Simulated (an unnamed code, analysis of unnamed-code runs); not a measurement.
# A defect in a sheet: V_Ca in monolayer CaHBr, part 3 of 3

Question: what does V_Ca cost in monolayer CaHBr, which spin state does it take, and where do its states lie against the vacuum level? Model: a cell of 54 host atoms with 1 Ca taken out, with vacuum above and below.

unnamed code; plane-wave PAW DFT, PBE and PBE0; supercells relaxed in a periodic cell with vacuum, the primitive cell and the final single points with the Coulomb interaction cut along the normal.

So far. Step 4 (Band edges against the vacuum level): The band edges were searched for over the zone, on the density of this mesh. The valence top lies 6.85 eV and the conduction bottom 2.63 eV below the vacuum level: a gap of 4.22 eV. Step 5 (Relaxing the neutral defect): With the common shift of the atoms taken out, the largest displacement is 1.51 Å, and the sheet with its defect is 0.16 Å thicker than the perfect one.

## Step 6: Energies and states on the vacuum scale

Level of this step: plane-wave PAW DFT, PBE, Coulomb cut-off along the normal; single point of a defect in a monolayer on the structure relaxed with PBE (unnamed code).

Single points with the cut-off give energies without the images along the normal, and levels against the vacuum; the images in the plane remain.

The cell differs from the one that the last finished run ended in (c 19.000 → 38.000 Å).

The input, q0.point.pbe/input.yaml:

```yaml
crystal:
  lattice:
    - [11.48911016, 0.0, 0.0]
    - [0.0, 11.48911016, 0.0]
    - [0.0, 0.0, 38.0]
  atoms:
    - { symbol: Ca, position: [0.0018429, -0.00117077, 0.53242643] }
    - { symbol: Ca, position: [0.17044659, 0.16796675, 0.4651811] }
[... 23 atom lines left out ...]
    - { symbol: H, position: [0.54892398, 0.44613066, 0.49929113] }
    - { symbol: H, position: [0.3205024, 0.4935728, 0.5056379] }
[... 1 atom line left out ...]
    - { symbol: Br, position: [0.33663458, 0.32670061, 0.43159667] }
[... 2 atom lines left out ...]
    - { symbol: H, position: [0.50707015, 0.68024046, 0.50565721] }
[... 12 atom lines left out ...]
    - { symbol: H, position: [0.58233305, 0.41338318, 0.48488405] }
[... 7 atom lines left out ...]
    - { symbol: Br, position: [0.67386217, 0.66382361, 0.43165976] }
  periodic: [true, true, false]
basis:
  ecutwfc: 420
  xc_grid: 2
hamiltonian:
  xc: pbe
kpoints:
  mp_grid: { grid: [2, 2, 1] }
scf:
  occupations: { method: fermi_dirac, width: 0.01 }
  max_iter: 100
output:
  forces: true
  eigenvalues: true
  eigenstates: { localisation: true }
  populations: true
  band_densities: [{ bands: [v1, v1] }, { bands: [c1, c1] }]
  write_density: true
  write_potential: true
  volumetric_format: npy
checkpoint:
  write: "../q0.point.pbe.run"
  compress: false
  write_wavefunctions: false
  write_every: 100000
```

Run with:

```console
> dft run input.yaml --threads 4 --pin off --max-ram 10362MiB --backend cpu --events-out ev --progress --plain --runs-dir out
```

Numbers of over 12 decimals in the logs are rounded to 6 here.

Log:

```text
[...]
Crystal: 53 atoms, lattice volume = 5015.987 Å³
Basis set: ecut = 420 eV, 97983 PW (Γ), exchange–correlation on 160×160×512 points (8 copies of the dense FFT grid, shifted against one another)
Bands: 210, of which v1, the nominal top of the filled ones, is band 157 counted from 1 (156 counted from 0)
Symmetry: 1 space group operations
[...]
k-points: 4
[...]
SCF iter   1: F=—  HF=-81338.171985 eV  |F-HF|=—  |Δ(HF+E_count)|=         —  Δρ=7.56e-4  dr2=9.41e-2  ethr=1.77e-3  ⟨swp⟩=16.5  Hψ=6958  notcnv=0  defer=114
[...]
SCF iter   8: F=-81338.153249 eV  HF=-81338.153249 eV  |F-HF|=7.58e-8  |Δ(HF+E_count)|=   2.18e-7  Δρ=6.82e-7  dr2=2.28e-8  ethr=3.18e-11  ⟨swp⟩=39.2  Hψ=11913  notcnv=0
SCF 1 converged in 8 iterations: F = -81338.153249 eV  dr2 = 2.28e-8
[...]
SCF converged after 8 iterations
Free energy (F): -81338.153249 eV
[...]
Internal energy: -81338.153249 eV  (E = F + TS)
E sigma→0 (E₀):  -81338.153249 eV
Fermi energy:    -4.947745 eV
[...]
--- Forces (eV/Å), atoms counted from 1 ---
  atom   1  Ca     0.00027447    -0.00089889    -0.01375229
  atom   2  Ca     0.00149993     0.00072291    -0.01342262
  [... 5 atoms left out ...]
  atom   8  Ca     0.00248306     0.00168783    -0.01478442
  [... 17 atoms left out ...]
  atom  26  H      0.00063528     0.00000010     0.00185087
  atom  27  H      0.00206254     0.00033740     0.00624766
  [... 1 atom left out ...]
  atom  29  Br    -0.00150794    -0.00239834     0.00698738
  atom  30  Ca    -0.00159400     0.00258713    -0.01501218
  [... 1 atom left out ...]
  atom  32  H     -0.00001400    -0.00211095     0.00675184
  [... 2 atoms left out ...]
  atom  35  Br    -0.00057636    -0.00035061     0.00920509
  [... 9 atoms left out ...]
  atom  45  H      0.00236026    -0.00049575    -0.00222740
  [... 1 atom left out ...]
  atom  47  Br    -0.00182811     0.00281951     0.01287025
  [... 5 atoms left out ...]
  atom  53  Br     0.00177462     0.00198083     0.00750533
  max |Σ_I F_I| component: 4.18e-5 eV/Å
--- Band table (eV) ---
[...]
[... further k-points left out ...]
  ° read free of the cell's end (the report's vacuum.weakly_bound_levels)
--- Löwdin populations: 53 sites ---
  site symbol       q [e]
     0     Ca      8.4229
     1     Ca      8.4222
  [... 5 atoms left out ...]
     7     Ca      8.4171
  [... 17 atoms left out ...]
    25      H      1.0046
    26      H      1.6752
  [... 1 atom left out ...]
    28     Br      7.6502
    29     Ca      8.4107
  [... 1 atom left out ...]
    31      H      1.6752
  [... 2 atoms left out ...]
    34     Br      7.6464
  [... 9 atoms left out ...]
    44      H      0.9997
  [... 1 atom left out ...]
    46     Br      7.6339
  [... 5 atoms left out ...]
    52     Br      7.6501
  spilling = 0.014181 (of n_electrons = 314.000000)
--- Band densities, each state counted as filled ---
  window                                       electrons  max residual (eV)  cut levels
  bands: [v1, v1]                               2.000000             2.8e-9           0
  bands: [c1, c1]                               2.000000             3.5e-4           0
```

Wall time 86 s (4 threads of Intel Xeon 6975P-C (Granite Rapids), shared host); peak memory 6.9 GiB.

With the cut-off the largest force on the relaxed structure is 0.018 eV/Å, so the structure stays at rest.

States next to the filling edge at the first k-point, on the run's own zero (eigenstates.tsv). The participation number counts the atoms that a state is spread over, of 53; bands count from 0.

```csv
spin,band,energy (eV),occupation,participation,largest share on,share
both,151,-7.108,2.00,15.5,Br35,0.13
both,152,-7.057,2.00,26.3,H38,0.07
both,153,-7.042,2.00,10.6,Br35,0.24
both,154,-6.940,2.00,6.3,Br35,0.29
both,155,-6.802,2.00,8.1,H27,0.22
both,156,-6.742,2.00,10.9,H32,0.20
both,157,-3.174,0.00,12.0,Ca42,0.21
both,158,-2.630,0.00,28.3,Ca43,0.08
both,159,-2.470,0.00,19.3,Ca42,0.12
both,160,-2.386,0.00,12.7,Ca42,0.23
both,161,-2.287,0.00,26.7,Ca37,0.10
```

Under PBE at the first k-point of a 2×2×1 Γ-centred mesh, the highest filled state is spread over 11 of 53 atoms, and the lowest empty one, 3.57 eV above it, is spread over 12 of 53 atoms.

Löwdin populations of the atoms near the centre, and their excess over far atoms of the same element, which can also hold differences between inequivalent host sites (the log counts sites from 0):

```csv
atom,distance from the centre (Å),electrons,excess
H26,1.52,1.005,-0.675
H45,1.55,1.000,-0.680
H27,2.56,1.675,-0.004
H32,2.57,1.675,-0.004
Br29,3.03,7.650,0.007
Br53,3.04,7.650,0.006
Br35,3.08,7.646,0.003
Br47,3.20,7.634,-0.010
```

Smooth density of the highest filled band in the ca plane at fractional y = 0.500, through the centre, with atoms of Ca and H and Br within 0.45 Å of it.

Values in Å⁻³, 13 rows by 16 columns, each cell a mean:
```
0.00 0.00 0.00 0.00 0.00 0.00 0.00 0.00 0.00 0.01 0.00 0.00 0.00 0.00 0.00 0.00
0.00 0.00 0.00 0.00 0.00 0.00 0.00 0.00 0.00 0.00 0.00 0.00 0.00 0.00 0.00 0.00
0.00 0.00 0.00 0.00 0.00 0.00 0.00 0.00 0.00 0.00 0.00 0.00 0.00 0.00 0.00 0.00
0.00 0.00 0.00 0.00 0.00 0.00 0.00 0.00 0.00 0.00 0.00 0.00 0.00 0.00 0.00 0.00
0.00 0.00 0.00 0.00 0.00 0.00 0.00 0.00 0.00 0.00 0.00 0.00 0.00 0.00 0.00 0.00
0.00 0.00 0.00 0.00 0.00 0.00 0.00 0.00 0.00 0.00 0.00 0.00 0.01 0.00 0.00 0.00
0.00 0.00 0.00 0.00 0.00 0.00 0.00 0.00 0.00 0.00 0.00 0.01 0.00 0.00 0.00 0.00
0.00 0.00 0.00 0.00 0.00 0.00 0.00 0.00 0.00 0.02 0.01 0.00 0.00 0.00 0.00 0.00
0.00 0.00 0.00 0.00 0.00 0.00 0.00 0.00 0.01 0.17 0.06 0.00 0.00 0.00 0.00 0.00
0.00 0.00 0.00 0.00 0.00 0.00 0.00 0.00 0.01 0.07 0.03 0.00 0.00 0.00 0.00 0.00
0.00 0.00 0.00 0.00 0.00 0.00 0.00 0.00 0.00 0.00 0.00 0.01 0.00 0.00 0.00 0.00
0.00 0.00 0.00 0.00 0.00 0.00 0.00 0.00 0.00 0.00 0.00 0.00 0.01 0.00 0.00 0.00
0.00 0.00 0.00 0.00 0.00 0.00 0.00 0.00 0.00 0.02 0.00 0.00 0.00 0.00 0.00 0.00
```
Columns run along c (16.0 Å, from fractional 0.26 to 0.68 of the cell), rows up along a (11.5 Å). Atoms in or near the plane, at fractional coordinates: Ca at (0.47, 0.18), H at (0.50, 0.00), Br at (0.57, 0.16), H at (0.51, 0.32), Br at (0.57, 0.51), Ca at (0.46, 0.84), Br at (0.57, 0.83).

Smooth density of the lowest empty band in the ca plane at fractional y = 0.500, through the centre, with atoms of Ca and H and Br within 0.45 Å of it.

Ten steps, logarithmic in the rise over the least value, from '0' (-0.02 × 1e-2 Å⁻³) to '9' (4.71 × 1e-2 Å⁻³), each cell a mean:
```
00000000000000001233431111101111233332111000
00000000000000011346762211111111245543211100
00000000000000011358996522332112147764311100
00000000000000011246887656654224417764211100
00000000000000000112677898876524523543211000
00000000000000000001237999998763331111110000
00000000000000000001257899999986311000000000
00000000000000000001356889999987521000000000
00000000000000000001245788999987521110000000
00000000000000000001134577888775311111000000
00000000000000000000112345555442133211000000
00000000000000000000001111221111001110000000
00000000000000000000000111111101344321000000
00000000000000000000001112221112455421100000
00000000000000000000001111111123444321100000
00000000000000000000000111111233333211100000
00000000000000000000000001222333322111000000
00000000000000000000011001122222221100000000
00000000000000000000111111111112211000000000
00000000000000000001111111111111101111000000
00000000000000000000011111100011101110000000
00000000000000000000001111000111211100000000
00000000000000000000000111101111111111000000
00000000000000000111110111101111222211110000
```
Columns run along c (16.0 Å, from fractional 0.26 to 0.68 of the cell), rows up along a (11.5 Å). Atoms in or near the plane, at fractional coordinates: Ca at (0.47, 0.18), H at (0.50, 0.00), Br at (0.57, 0.16), H at (0.51, 0.32), Br at (0.57, 0.51), Ca at (0.46, 0.84), Br at (0.57, 0.83).

Electrostatic potential energy in the ca plane at fractional y = 0.500, through the centre, with atoms of Ca and H and Br within 0.45 Å of it. With pseudopotentials it is smooth inside the atoms' cores, unlike the true potential.

Values in eV, 13 rows by 16 columns, each cell a mean:
```
  0   0   0   0   0   0  -2  -8  -7 -10  -3  -3  -3  -1   0   0
  0   0   0   0   0  -1  -6 -37 -35  -5  -2 -24 -39  -3   0   0
  0   0   0   0   0  -1  -5 -33 -33  -5  -2 -31 -48  -4   0   0
  0   0   0   0   0   0  -2  -6  -7  -4  -3  -5  -7  -1   0   0
  0   0   0   0   0   0   0  -1  -2  -3  -4  -3  -2  -1   0   0
  0   0   0   0   0   0   0   0  -1  -4  -3 -19 -29  -2   0   0
  0   0   0   0   0   0   0   0  -1  -2  -2 -37 -51  -4   0   0
  0   0   0   0   0   0   0   0   0  -1  -2  -8 -13  -1   0   0
  0   0   0   0   0   0   0  -2  -2 -19  -4  -3  -2  -1   0   0
  0   0   0   0   0   0  -2 -12 -18  -7  -2  -5  -8  -1   0   0
  0   0   0   0   0  -1  -4 -34 -50  -8  -2 -27 -52  -7   0   0
  0   0   0   0   0   0  -3 -15 -22  -5  -2 -19 -40  -4   0   0
  0   0   0   0   0   0  -1  -3  -4 -18  -3  -3  -3  -1   0   0
```
Columns run along c (16.0 Å, from fractional 0.26 to 0.68 of the cell; values clipped at the 3rd and 97th percentile), rows up along a (11.5 Å). Atoms in or near the plane, at fractional coordinates: Ca at (0.47, 0.18), H at (0.50, 0.00), Br at (0.57, 0.16), H at (0.51, 0.32), Br at (0.57, 0.51), Ca at (0.46, 0.84), Br at (0.57, 0.83).

Formation energy from total energies, with Ca (fcc) as references:

```csv
total moment (μB),formation energy (eV)
0,3.92
```

Levels in the gap that spread over about a quarter of the atoms at most (wider ones, and those within about 0.1 eV of an edge, are left out):

```csv
spin,occupation,above the perfect sheet's valence top (eV),atoms it spreads over
both,2.00,0.11,10.9
both,0.00,3.68,12.0
```

## Step 7: The same structures under PBE0

PBE0 on the structures relaxed with PBE shows how much of the energy belongs to the functional at a fixed structure; lattice and atoms are not at rest under it. Exact exchange opens the gap and binds carriers more tightly; the cell is sampled at its zone centre alone, to afford it.

q0.point.pbe0/input.yaml, as its differences from q0.point.pbe/input.yaml of step 6:

```diff
@@ -24,5 +24,5 @@
 hamiltonian:
-  xc: pbe
+  xc: pbe0
 kpoints:
-  mp_grid: { grid: [2, 2, 1] }
+  mp_grid: { grid: [1, 1, 1] }
 scf:
@@ -33,10 +33,4 @@
   eigenvalues: true
-  eigenstates: { localisation: true }
-  populations: true
-  band_densities: [{ bands: [v1, v1] }, { bands: [c1, c1] }]
-  write_density: true
-  write_potential: true
-  volumetric_format: npy
 checkpoint:
-  write: "../q0.point.pbe.run"
+  write: "../q0.point.pbe0.run"
   compress: false
```

Log:

```text
[...]
Crystal: 53 atoms, lattice volume = 5015.987 Å³
Basis set: ecut = 420 eV, 97983 PW (Γ), exchange–correlation on 160×160×512 points (8 copies of the dense FFT grid, shifted against one another)
Bands: 210, of which v1, the nominal top of the filled ones, is band 157 counted from 1 (156 counted from 0)
Symmetry: 1 space group operations
[...]
k-points: 1
[...]
SCF iter   1: F=—  HF=-81337.645692 eV  |F-HF|=—  |Δ(HF+E_count)|=         —  Δρ=8.97e-4  dr2=1.14e-1  ethr=1.77e-3  ⟨swp⟩=20.0  Hψ=1492  notcnv=3
[...]
SCF iter   4: F=-81337.631324 eV  HF=-81337.630743 eV  |F-HF|=5.81e-4  |Δ(HF+E_count)|=   1.15e-3  Δρ=1.00e-4  dr2=4.98e-4  ethr=1.16e-6  ⟨swp⟩=10.0  Hψ=691  notcnv=0  defer=12
SCF 1 stopped early in 4 iterations: F = -81337.631324 eV  dr2 = 4.98e-4
[...]
E sigma→0 (E₀):  -81391.686296 eV
Fermi energy:    -5.159675 eV
[...]
--- Forces (eV/Å), atoms counted from 1 ---
  atom   1  Ca     0.00436334    -0.00503065     0.03736464
  atom   2  Ca     0.00497873     0.00934848    -0.07548891
  [... 5 atoms left out ...]
  atom   8  Ca     0.02544460     0.00435462    -0.06885442
  [... 17 atoms left out ...]
  atom  26  H      0.11113772    -0.10791256    -0.16254531
  atom  27  H      0.01656513    -0.00280536     0.01666371
  [... 1 atom left out ...]
  atom  29  Br    -0.02836083    -0.04521328     0.07931181
  atom  30  Ca    -0.00302246     0.00395325     0.01228939
  [... 1 atom left out ...]
  atom  32  H      0.00302971    -0.01673414     0.01707039
  [... 2 atoms left out ...]
  atom  35  Br    -0.04111971     0.04020701     0.07938396
  [... 9 atoms left out ...]
  atom  45  H     -0.10862098     0.10848370     0.16284637
  [... 1 atom left out ...]
  atom  47  Br     0.03381335    -0.03288274     0.07620159
  [... 5 atoms left out ...]
  atom  53  Br     0.04481228     0.02912846     0.07947345
  max |Σ_I F_I| component: 8.49e-5 eV/Å
--- Band table (eV) ---
[...]
the weakly bound empty levels are not read free of the cell's end (exact_exchange)
[key lines of the parts left out:]
Free energy (F): -81391.686296 eV
```

The job ended after 3.3 min (4 threads; peak memory 7.1 GiB; 12 min of CPU time).

Formation energy from total energies, with Ca (fcc) as references:

```csv
total moment (μB),formation energy (eV)
0,4.22
```

Against PBE the formation energy goes from 3.92 to 4.22 eV; the hybrid's k-points are coarser too.

## Step 8: What came out

```json
{"valence top of the perfect sheet below vacuum": "6.85 eV", "gap of the perfect sheet (PBE)": "4.22 eV", "largest displacement, common shift taken out": "1.51 Å", "atoms nearest to the centre": "H 1.52, H 1.55, H 2.56, H 2.57, Br 3.03, Br 3.04, Br 3.08 Å", "formation energy, elements as references (PBE)": "3.92 eV", "formation energy, elements as references (PBE0)": "4.22 eV", "moment of the lowest state among those obtained": "0 μB", "levels over 0.1 eV inside the gap, on about a quarter of the atoms or fewer": "2"}
```

Under PBE the neutral defect costs 3.92 eV against the perfect sheet and the elements' reference phases, without spin polarisation, the only state obtained. No energy on this scale was obtained at 2 μB, so a lower state may exist and the spin state is open. 2 localised Kohn–Sham levels lie inside the gap, counting those on about a quarter of the atoms or fewer and clear of the band edges; the highest filled one is 0.11 eV above the valence top; the lowest empty one is 0.54 eV below the conduction bottom. Across PBE and PBE0 the formation energy spans 0.30 eV on one structure. Not obtained: relaxation, charge 0 at 2 μB (not converged). Limits: the images lie 11.5 Å apart in the plane; Kohn–Sham levels are not transition levels, and excitons, strong in sheets, are left out; a free-standing sheet, no substrate.

[Logs are printed without paths, hosts, clocks, repeated set-up lines and the standing remarks that a program may print on its own settings, such as how far it seeks lower states.]

[Hosts, paths, dates, database ids (printed as entryN), source tags and the programs' standing remarks are cut or masked in the printed files.]

[Maps of the electrostatic potential energy from the unnamed code leave out the sawtooth potential of an applied field or a dipole correction, so their vacuum need not be flat.]
